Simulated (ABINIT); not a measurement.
# Beyond one shot: BiTeI (P3m1), part 2 of 3

How far does self-consistency move the gap of BiTeI (P3m1)?

ABINIT 10.8.3; LDA and many-body steps on it, plane waves. Known limits of the many-body steps: not at the basis limit; no spin-orbit coupling; coarse k mesh.

So far. Step 4 (G0W0): The gap on the mesh goes from 1.11 eV to 1.59 eV, a correction of +0.47 eV. Step 5 (QSGW, cycle 1): Against G0W0 in ABINIT (3×3×2 mesh, 116 bands, screening to 108.8 eV, Godby-Needs plasmon pole), the gap moves by +0.153 eV.

**6. Screening, 3×3×2 mesh, 116 bands, screening to 108.8 eV**

This step: RPA screening on LDA, plane waves, norm-conserving pseudopotentials.

The input, run.abi:

```
acell 3*1.0 Angstrom
rprim 
  4.339000001720 -0.000000000399 0.000000000000
  -2.169500000514 3.757684228710 0.000000000000
  0.000000000000 0.000000000000 6.854000000000
ntypat 3
znucl 83 52 53
natom 3
typat 1 2 3
xred 
  -0.000000000000 -0.000000000000 0.921045105949
  0.666666666667 0.333333333333 0.674954292903
  0.333333333333 0.666666666667 0.223300591148
pp_dirpath "pseudos"
pseudos "Bi.upf, Te.upf, I.upf"
ecut 39
ngkpt 3 3 2
nshiftk 1
shiftk 0 0 0
kptopt 1
chksymbreak 0
istwfk *1
occopt 1
irdwfk 1
optdriver 3
nband 116
ecuteps 4
inclvkb 2
awtr 1
symchi 1
gwcalctyp 28
mbpt_sciss 0.798 eV
nqptdm 1
qptdm 
  0 0 0
indata_prefix "in"
outdata_prefix "out"
tmpdata_prefix "tmp"
```

Launch:

```
> OMP_NUM_THREADS=1 mpirun -n 8 abinit run.abi > log
```

The log of the run:

```text
.Version 10.8.3 of ABINIT. v10.8.2 released Aug 2026.

 Symmetries : space group P3 m 1 (#156); Bravais hP (primitive hexag.)
[... echo of the input left out ...]
== DATASET  1 ==================================================================
-   mpi_nproc: 8, omp_nthreads: 1 (-1 if OMP is not activated)

--- !DatasetInfo
iteration_state: {dtset: 1, }
dimensions: {natom: 3, nkpt: 6, mband: 116, nsppol: 1, nspinor: 1, nspden: 1, mpw: 8832, }
cutoff_energies: {ecut:  39.0, pawecutdg:  -1.0, }
electrons: {nelect:   6.40000000E+01, charge:   0.00000000E+00, occopt:   1.00000000E+00, tsmear:   1.00000000E-02, }

 SCREENING: Calculation of the susceptibility and dielectric matrices

 Based on a program developped by R.W. Godby, V. Olevano, G. Onida, and L. Reining.
 Incorporated in ABINIT by V. Olevano, G.-M. Rignanese, and M. Torrent.
.Using double precision arithmetic ; gwpc =  8

[... cell and pseudopotentials left out ...]
--------------------------------------------------------------------------------

 ==== K-mesh for the wavefunctions ====
 Number of points in the irreducible wedge :     6
[... list of points left out ...]
 Together with  6 symmetry operations and time-reversal symmetry
 yields    18 points in the full Brillouin Zone.

 ==== Q-mesh for the screening function ====
 Number of points in the irreducible wedge :     6
[... list of points left out ...]
 Together with  6 symmetry operations and time-reversal symmetry
 yields    18 points in the full Brillouin Zone.

 setmesh: FFT mesh size selected  =    27x   27x   50
          total number of points  =        36450

 vcoul_init : cutoff-mode = AUXILIARY_FUNCTION
 q-points for optical limit:   1
     1)      0.000010    0.000020    0.000030

 Dielectric matrix will be calculated only for some
 selected q points provided by the user through the input variables
 nqptdm and qptdm

- screening: taking advantage of time-reversal symmetry
- Maximum band index for partially occupied states nbvw = 32
- Remaining bands to be divided among processors   nbcw = 84
- Number of bands treated by each node ~10

 rdqps: reading QP wavefunctions of the previous step
        looking for file in_QPS
 file not found, 1st iteration initialized with KS eigenelements

 screening : performing a first self-consistency
 update of the energies in W by a scissor operator
 applying a scissor operator of [eV] :   0.798

 Number of electrons calculated from density =   64.0000; Expected =   64.0000
 average of density, n =  0.084865
 r_s =    1.4117
 omega_plasma =   28.1009 [eV]

 calculating chi0 at frequencies [eV] :
  1    0.000000E+00    0.000000E+00
  2    0.000000E+00    2.810090E+01

--------------------------------------------------------------------------------
  q-point number  1        q = ( 0.000000, 0.000000, 0.000000) [r.l.u.]
--------------------------------------------------------------------------------
[... chi0 elements left out ...]
 For q-point:  0.000010 0.000020 0.000030
  dielectric constant =  12.3906
  dielectric constant without local fields =  14.6798

  Average fulfillment of the sum rule on Im[epsilon] for q-point    1 :     51.33  [%]
[... wings left out ...]
== END DATASET(S) ==============================================================
================================================================================

 -outvars: echo values of variables after computation  --------
           etotal      0.0000000000E+00
            nband         116
             nkpt           6
          spgroup         156
 [... the other variables as echoed above ...]

 Calculation completed.
```

Elapsed: 28 s, on 8 MPI ranks of Arm Neoverse N1, shared host; peak memory 2.1 GiB; 3.7 min of CPU time.

Numbers from this step:

```
ε∞ with local fields, on this mesh, along the program's q direction : 12.39
the same without local fields                                       : 14.68
plasma frequency                                                    : 28.10 eV
plane waves in the screening matrix                                 : 299
```

This screening uses the functional's bands under a rigid shift, the mean opening of the cycle before.

**7. Screening, 3×3×2 mesh, 116 bands, screening to 108.8 eV**

This step: RPA screening on LDA from quasiparticle energies and orbitals, plane waves, norm-conserving pseudopotentials.

Changes to run.abi since step 6:

```diff
@@ -30,7 +30,11 @@
 symchi 1
+irdqps 1
 gwcalctyp 28
-mbpt_sciss 0.798 eV
-nqptdm 1
+nqptdm 5
 qptdm 
-  0 0 0
+  0.3333333333 0.0000000000 0.0000000000
+  0.3333333333 0.3333333333 0.0000000000
+  0.0000000000 0.0000000000 0.5000000000
+  0.3333333333 0.0000000000 0.5000000000
+  0.3333333333 0.3333333333 0.5000000000
 indata_prefix "in"
```

The input, mrgscr.stdin:

```
2
merged
q0_SCR
out_SCR
1
```

Launch:

```
> OMP_NUM_THREADS=1 mpirun -n 8 abinit run.abi > log; mrgscr < mrgscr.stdin
```

The log of the run:

```text
.Version 10.8.3 of ABINIT. v10.8.2 released Aug 2026.

 Symmetries : space group P3 m 1 (#156); Bravais hP (primitive hexag.)
[... echo of the input left out ...]
== DATASET  1 ==================================================================
-   mpi_nproc: 8, omp_nthreads: 1 (-1 if OMP is not activated)

--- !DatasetInfo
iteration_state: {dtset: 1, }
dimensions: {natom: 3, nkpt: 6, mband: 116, nsppol: 1, nspinor: 1, nspden: 1, mpw: 8832, }
cutoff_energies: {ecut:  39.0, pawecutdg:  -1.0, }
[...]
q-point number  1        q = ( 0.333333, 0.000000, 0.000000) [r.l.u.]
--------------------------------------------------------------------------------
[... chi0 elements left out ...]
  Average fulfillment of the sum rule on Im[epsilon] for q-point    2 :     56.01  [%]

--------------------------------------------------------------------------------
  q-point number  2        q = ( 0.333333, 0.333333, 0.000000) [r.l.u.]
--------------------------------------------------------------------------------
[... chi0 elements left out ...]
  Average fulfillment of the sum rule on Im[epsilon] for q-point    3 :     52.77  [%]

 [... 3 further q-points ...]
```

The job ended after 56 s (8 MPI ranks; peak memory 2 GiB; 7.4 min of CPU time).

This step gave:

```
plasma frequency                    : 28.10 eV
plane waves in the screening matrix : 299
```

This screening reads the quasiparticle levels of the cycle before.

**8. QSGW, cycle 2**

The corrected levels of the last cycle go back in.

This step: QSGW on LDA, plane waves, norm-conserving pseudopotentials.

Changes to run.abi since step 7:

```diff
@@ -24,12 +24,10 @@
 irdwfk 1
-optdriver 3
+optdriver 4
 nband 116
-ecuteps 4
-inclvkb 2
-awtr 1
-symchi 1
-irdqps 1
 gwcalctyp 28
-nqptdm 5
-qptdm 
+ecutsigx 39
+symsigma 0
+nkptgw 6
+kptgw 
+  0.0000000000 0.0000000000 0.0000000000
   0.3333333333 0.0000000000 0.0000000000
@@ -39,2 +37,14 @@
   0.3333333333 0.3333333333 0.5000000000
+bdgw 
+  24 38
+  24 38
+  24 38
+  24 38
+  24 38
+  24 38
+ecuteps 4
+irdscr 1
+ppmodel 1
+irdqps 1
+rhoqpmix 0.3
 indata_prefix "in"
```

Launch:

```
> OMP_NUM_THREADS=1 mpirun -n 8 abinit run.abi > log
```

The log of the run:

```text
.Version 10.8.3 of ABINIT. v10.8.2 released Aug 2026.

 Symmetries : space group P3 m 1 (#156); Bravais hP (primitive hexag.)
[... echo of the input left out ...]
== DATASET  1 ==================================================================
-   mpi_nproc: 8, omp_nthreads: 1 (-1 if OMP is not activated)

--- !DatasetInfo
iteration_state: {dtset: 1, }
dimensions: {natom: 3, nkpt: 6, mband: 116, nsppol: 1, nspinor: 1, nspden: 1, mpw: 8832, }
cutoff_energies: {ecut:  39.0, pawecutdg:  -1.0, }
[...]
.  kptgw no:  4; Maximum DeltaE = (  -0.129  -0.000) for band index:  1
.  kptgw no:  5; Maximum DeltaE = (  -0.149   0.000) for band index:  1
.  kptgw no:  6; Maximum DeltaE = (  -0.207   0.000) for band index:  1

== END DATASET(S) ==============================================================
================================================================================

 -outvars: echo values of variables after computation  --------
           etotal      0.0000000000E+00
            nband         116
             nkpt           6
          spgroup         156
 [... the other variables as echoed above ...]

 Calculation completed.
```

It took 2.4 min on 8 MPI ranks; peak memory 3.3 GiB; 20 min of CPU time.

Numbers from this step:

- quasiparticle gap on the mesh: 1.857 eV
- gap of the density functional on the mesh: 1.113 eV
- k of the valence top: 0, 0, 0.5
- k of the conduction bottom: 0, 0, 0.5
- least direct quasiparticle gap on the computed points: 1.857 eV

Against the cycle before, the gap moves by +0.117 eV.

**9. Screening, 3×3×2 mesh, 116 bands, screening to 108.8 eV**

This step: RPA screening on LDA, plane waves, norm-conserving pseudopotentials.

The input, run.abi:

```
acell 3*1.0 Angstrom
rprim 
  4.339000001720 -0.000000000399 0.000000000000
  -2.169500000514 3.757684228710 0.000000000000
  0.000000000000 0.000000000000 6.854000000000
ntypat 3
znucl 83 52 53
natom 3
typat 1 2 3
xred 
  -0.000000000000 -0.000000000000 0.921045105949
  0.666666666667 0.333333333333 0.674954292903
  0.333333333333 0.666666666667 0.223300591148
pp_dirpath "pseudos"
pseudos "Bi.upf, Te.upf, I.upf"
ecut 39
ngkpt 3 3 2
nshiftk 1
shiftk 0 0 0
kptopt 1
chksymbreak 0
istwfk *1
occopt 1
irdwfk 1
optdriver 3
nband 116
ecuteps 4
inclvkb 2
awtr 1
symchi 1
gwcalctyp 28
mbpt_sciss 0.864 eV
nqptdm 1
qptdm 
  0 0 0
indata_prefix "in"
outdata_prefix "out"
tmpdata_prefix "tmp"
```

The log of the run:

```text
.Version 10.8.3 of ABINIT. v10.8.2 released Aug 2026.

 Symmetries : space group P3 m 1 (#156); Bravais hP (primitive hexag.)
[... echo of the input left out ...]
== DATASET  1 ==================================================================
-   mpi_nproc: 8, omp_nthreads: 1 (-1 if OMP is not activated)

--- !DatasetInfo
iteration_state: {dtset: 1, }
dimensions: {natom: 3, nkpt: 6, mband: 116, nsppol: 1, nspinor: 1, nspden: 1, mpw: 8832, }
cutoff_energies: {ecut:  39.0, pawecutdg:  -1.0, }
[...]
[... chi0 elements left out ...]
 For q-point:  0.000010 0.000020 0.000030
  dielectric constant =  12.1935
  dielectric constant without local fields =  14.4272

  Average fulfillment of the sum rule on Im[epsilon] for q-point    1 :     51.47  [%]
[... wings left out ...]
== END DATASET(S) ==============================================================
================================================================================

 -outvars: echo values of variables after computation  --------
           etotal      0.0000000000E+00
            nband         116
             nkpt           6
          spgroup         156
 [... the other variables as echoed above ...]

 Calculation completed.
```

Wall time 23 s (8 MPI ranks); peak memory 2.2 GiB.

Numbers from this step:

| Property | Result |
| --- | --- |
| ε∞ with local fields, on this mesh, along the program's q direction | 12.19 |
| the same without local fields | 14.43 |
| plasma frequency | 28.10 eV |
| plane waves in the screening matrix | 299 |

This screening uses the functional's bands under a rigid shift, the mean opening of the cycle before.

**10. Screening, 3×3×2 mesh, 116 bands, screening to 108.8 eV**

This step: RPA screening on LDA from quasiparticle energies and orbitals, plane waves, norm-conserving pseudopotentials.

Changes to run.abi since step 9:

```diff
@@ -30,7 +30,11 @@
 symchi 1
+irdqps 1
 gwcalctyp 28
-mbpt_sciss 0.864 eV
-nqptdm 1
+nqptdm 5
 qptdm 
-  0 0 0
+  0.3333333333 0.0000000000 0.0000000000
+  0.3333333333 0.3333333333 0.0000000000
+  0.0000000000 0.0000000000 0.5000000000
+  0.3333333333 0.0000000000 0.5000000000
+  0.3333333333 0.3333333333 0.5000000000
 indata_prefix "in"
```

mrgscr.stdin is that of step 7.

Launch:

```
> OMP_NUM_THREADS=1 mpirun -n 8 abinit run.abi > log; mrgscr < mrgscr.stdin
```

The log of the run:

```text
.Version 10.8.3 of ABINIT. v10.8.2 released Aug 2026.

 Symmetries : space group P3 m 1 (#156); Bravais hP (primitive hexag.)
[... echo of the input left out ...]
== DATASET  1 ==================================================================
-   mpi_nproc: 8, omp_nthreads: 1 (-1 if OMP is not activated)

--- !DatasetInfo
iteration_state: {dtset: 1, }
dimensions: {natom: 3, nkpt: 6, mband: 116, nsppol: 1, nspinor: 1, nspden: 1, mpw: 8832, }
cutoff_energies: {ecut:  39.0, pawecutdg:  -1.0, }
[...]
q-point number  1        q = ( 0.333333, 0.000000, 0.000000) [r.l.u.]
--------------------------------------------------------------------------------
[... chi0 elements left out ...]
  Average fulfillment of the sum rule on Im[epsilon] for q-point    2 :     56.27  [%]

--------------------------------------------------------------------------------
  q-point number  2        q = ( 0.333333, 0.333333, 0.000000) [r.l.u.]
--------------------------------------------------------------------------------
[... chi0 elements left out ...]
  Average fulfillment of the sum rule on Im[epsilon] for q-point    3 :     53.02  [%]

 [... 3 further q-points ...]
```

It took 39 s on 8 MPI ranks; peak memory 2 GiB; 5.2 min of CPU time.

This step gave:

```
plasma frequency                    : 28.10 eV
plane waves in the screening matrix : 299
```

This screening reads the quasiparticle levels of the cycle before.

**11. QSGW, cycle 3**

This step: QSGW on LDA, plane waves, norm-conserving pseudopotentials.

Changes to run.abi since step 10:

```diff
@@ -24,12 +24,10 @@
 irdwfk 1
-optdriver 3
+optdriver 4
 nband 116
-ecuteps 4
-inclvkb 2
-awtr 1
-symchi 1
-irdqps 1
 gwcalctyp 28
-nqptdm 5
-qptdm 
+ecutsigx 39
+symsigma 0
+nkptgw 6
+kptgw 
+  0.0000000000 0.0000000000 0.0000000000
   0.3333333333 0.0000000000 0.0000000000
@@ -39,2 +37,14 @@
   0.3333333333 0.3333333333 0.5000000000
+bdgw 
+  24 38
+  24 38
+  24 38
+  24 38
+  24 38
+  24 38
+ecuteps 4
+irdscr 1
+ppmodel 1
+irdqps 1
+rhoqpmix 0.3
 indata_prefix "in"
```

Launch:

```
> OMP_NUM_THREADS=1 mpirun -n 8 abinit run.abi > log
```

The log of the run:

```text
.Version 10.8.3 of ABINIT. v10.8.2 released Aug 2026.

 Symmetries : space group P3 m 1 (#156); Bravais hP (primitive hexag.)
[... echo of the input left out ...]
== DATASET  1 ==================================================================
-   mpi_nproc: 8, omp_nthreads: 1 (-1 if OMP is not activated)

--- !DatasetInfo
iteration_state: {dtset: 1, }
dimensions: {natom: 3, nkpt: 6, mband: 116, nsppol: 1, nspinor: 1, nspden: 1, mpw: 8832, }
cutoff_energies: {ecut:  39.0, pawecutdg:  -1.0, }
[...]
.  kptgw no:  4; Maximum DeltaE = (  -0.001  -0.000) for band index:  1
.  kptgw no:  5; Maximum DeltaE = (  -0.020   0.000) for band index:  1
.  kptgw no:  6; Maximum DeltaE = (  -0.083   0.000) for band index:  1

== END DATASET(S) ==============================================================
================================================================================

 -outvars: echo values of variables after computation  --------
           etotal      0.0000000000E+00
            nband         116
             nkpt           6
          spgroup         156
 [... the other variables as echoed above ...]

 Calculation completed.
```

Wall time 2 min (8 MPI ranks); peak memory 3.3 GiB.

Numbers from this step:

* quasiparticle gap on the mesh: 1.862 eV
* gap of the density functional on the mesh: 1.113 eV
* k of the valence top: 0, 0, 0.5
* k of the conduction bottom: 0, 0, 0.5
* least direct quasiparticle gap on the computed points: 1.862 eV

Against the cycle before, the gap moves by +0.005 eV.

**12. Screening, 3×3×2 mesh, 116 bands, screening to 108.8 eV**

This step: RPA screening on LDA, plane waves, norm-conserving pseudopotentials.

The input, run.abi:

```
acell 3*1.0 Angstrom
rprim 
  4.339000001720 -0.000000000399 0.000000000000
  -2.169500000514 3.757684228710 0.000000000000
  0.000000000000 0.000000000000 6.854000000000
ntypat 3
znucl 83 52 53
natom 3
typat 1 2 3
xred 
  -0.000000000000 -0.000000000000 0.921045105949
  0.666666666667 0.333333333333 0.674954292903
  0.333333333333 0.666666666667 0.223300591148
pp_dirpath "pseudos"
pseudos "Bi.upf, Te.upf, I.upf"
ecut 39
ngkpt 3 3 2
nshiftk 1
shiftk 0 0 0
kptopt 1
chksymbreak 0
istwfk *1
occopt 1
irdwfk 1
optdriver 3
nband 116
ecuteps 4
inclvkb 2
awtr 1
symchi 1
gwcalctyp 28
mbpt_sciss 0.834 eV
nqptdm 1
qptdm 
  0 0 0
indata_prefix "in"
outdata_prefix "out"
tmpdata_prefix "tmp"
```

The log of the run:

```text
.Version 10.8.3 of ABINIT. v10.8.2 released Aug 2026.

 Symmetries : space group P3 m 1 (#156); Bravais hP (primitive hexag.)
[... echo of the input left out ...]
== DATASET  1 ==================================================================
-   mpi_nproc: 8, omp_nthreads: 1 (-1 if OMP is not activated)

--- !DatasetInfo
iteration_state: {dtset: 1, }
dimensions: {natom: 3, nkpt: 6, mband: 116, nsppol: 1, nspinor: 1, nspden: 1, mpw: 8832, }
cutoff_energies: {ecut:  39.0, pawecutdg:  -1.0, }
[...]
[... chi0 elements left out ...]
 For q-point:  0.000010 0.000020 0.000030
  dielectric constant =  12.2821
  dielectric constant without local fields =  14.5407

  Average fulfillment of the sum rule on Im[epsilon] for q-point    1 :     51.41  [%]
[... wings left out ...]
== END DATASET(S) ==============================================================
================================================================================

 -outvars: echo values of variables after computation  --------
           etotal      0.0000000000E+00
            nband         116
             nkpt           6
          spgroup         156
 [... the other variables as echoed above ...]

 Calculation completed.
```

Run time: 25 s. Hardware: 8 MPI ranks; peak memory 2.1 GiB.

This step gave:

* ε∞ with local fields, on this mesh, along the program's q direction: 12.28
* the same without local fields: 14.54
* plasma frequency: 28.10 eV
* plane waves in the screening matrix: 299

This screening uses the functional's bands under a rigid shift, the mean opening of the cycle before.

**13. Screening, 3×3×2 mesh, 116 bands, screening to 108.8 eV**

This step: RPA screening on LDA from quasiparticle energies and orbitals, plane waves, norm-conserving pseudopotentials.

Changes to run.abi since step 12:

```diff
@@ -30,7 +30,11 @@
 symchi 1
+irdqps 1
 gwcalctyp 28
-mbpt_sciss 0.834 eV
-nqptdm 1
+nqptdm 5
 qptdm 
-  0 0 0
+  0.3333333333 0.0000000000 0.0000000000
+  0.3333333333 0.3333333333 0.0000000000
+  0.0000000000 0.0000000000 0.5000000000
+  0.3333333333 0.0000000000 0.5000000000
+  0.3333333333 0.3333333333 0.5000000000
 indata_prefix "in"
```

mrgscr.stdin is that of step 10.

Launch:

```
> OMP_NUM_THREADS=1 mpirun -n 8 abinit run.abi > log; mrgscr < mrgscr.stdin
```

The log of the run:

```text
.Version 10.8.3 of ABINIT. v10.8.2 released Aug 2026.

 Symmetries : space group P3 m 1 (#156); Bravais hP (primitive hexag.)
[... echo of the input left out ...]
== DATASET  1 ==================================================================
-   mpi_nproc: 8, omp_nthreads: 1 (-1 if OMP is not activated)

--- !DatasetInfo
iteration_state: {dtset: 1, }
dimensions: {natom: 3, nkpt: 6, mband: 116, nsppol: 1, nspinor: 1, nspden: 1, mpw: 8832, }
cutoff_energies: {ecut:  39.0, pawecutdg:  -1.0, }
[...]
q-point number  1        q = ( 0.333333, 0.000000, 0.000000) [r.l.u.]
--------------------------------------------------------------------------------
[... chi0 elements left out ...]
  Average fulfillment of the sum rule on Im[epsilon] for q-point    2 :     56.29  [%]

--------------------------------------------------------------------------------
  q-point number  2        q = ( 0.333333, 0.333333, 0.000000) [r.l.u.]
--------------------------------------------------------------------------------
[... chi0 elements left out ...]
  Average fulfillment of the sum rule on Im[epsilon] for q-point    3 :     53.02  [%]

 [... 3 further q-points ...]
```

The job ended after 43 s (8 MPI ranks; peak memory 2 GiB).

Numbers from this step:

| Property | Result |
| --- | --- |
| plasma frequency | 28.10 eV |
| plane waves in the screening matrix | 299 |

This screening reads the quasiparticle levels of the cycle before.

[end of part 2 of 3]

[Paths, hosts, dates, memory and timing lines, banners, echoed tables and standing remarks are left out of the program output.]

[Logs are printed without paths, hosts, clocks, repeated set-up lines and the standing remarks that a program may print on its own settings, such as how far it seeks lower states.]

[Runs of the session that timed out or met a known fault of the program may be left out.]

[Hosts, paths, dates, database ids (printed as entryN), source tags and the programs' standing remarks are cut or masked in the printed files.]

[G0W0 gaps are taken among the corrected bands and points alone; a level outside them can change the order at an edge.]

[Where the unnamed code stands beside ABINIT at settings called matched, ABINIT's density can come from a denser mesh and the files from another edition; pairs whose starting gaps differed by over 0.03 eV were left out, so agreement reads better than it is.]
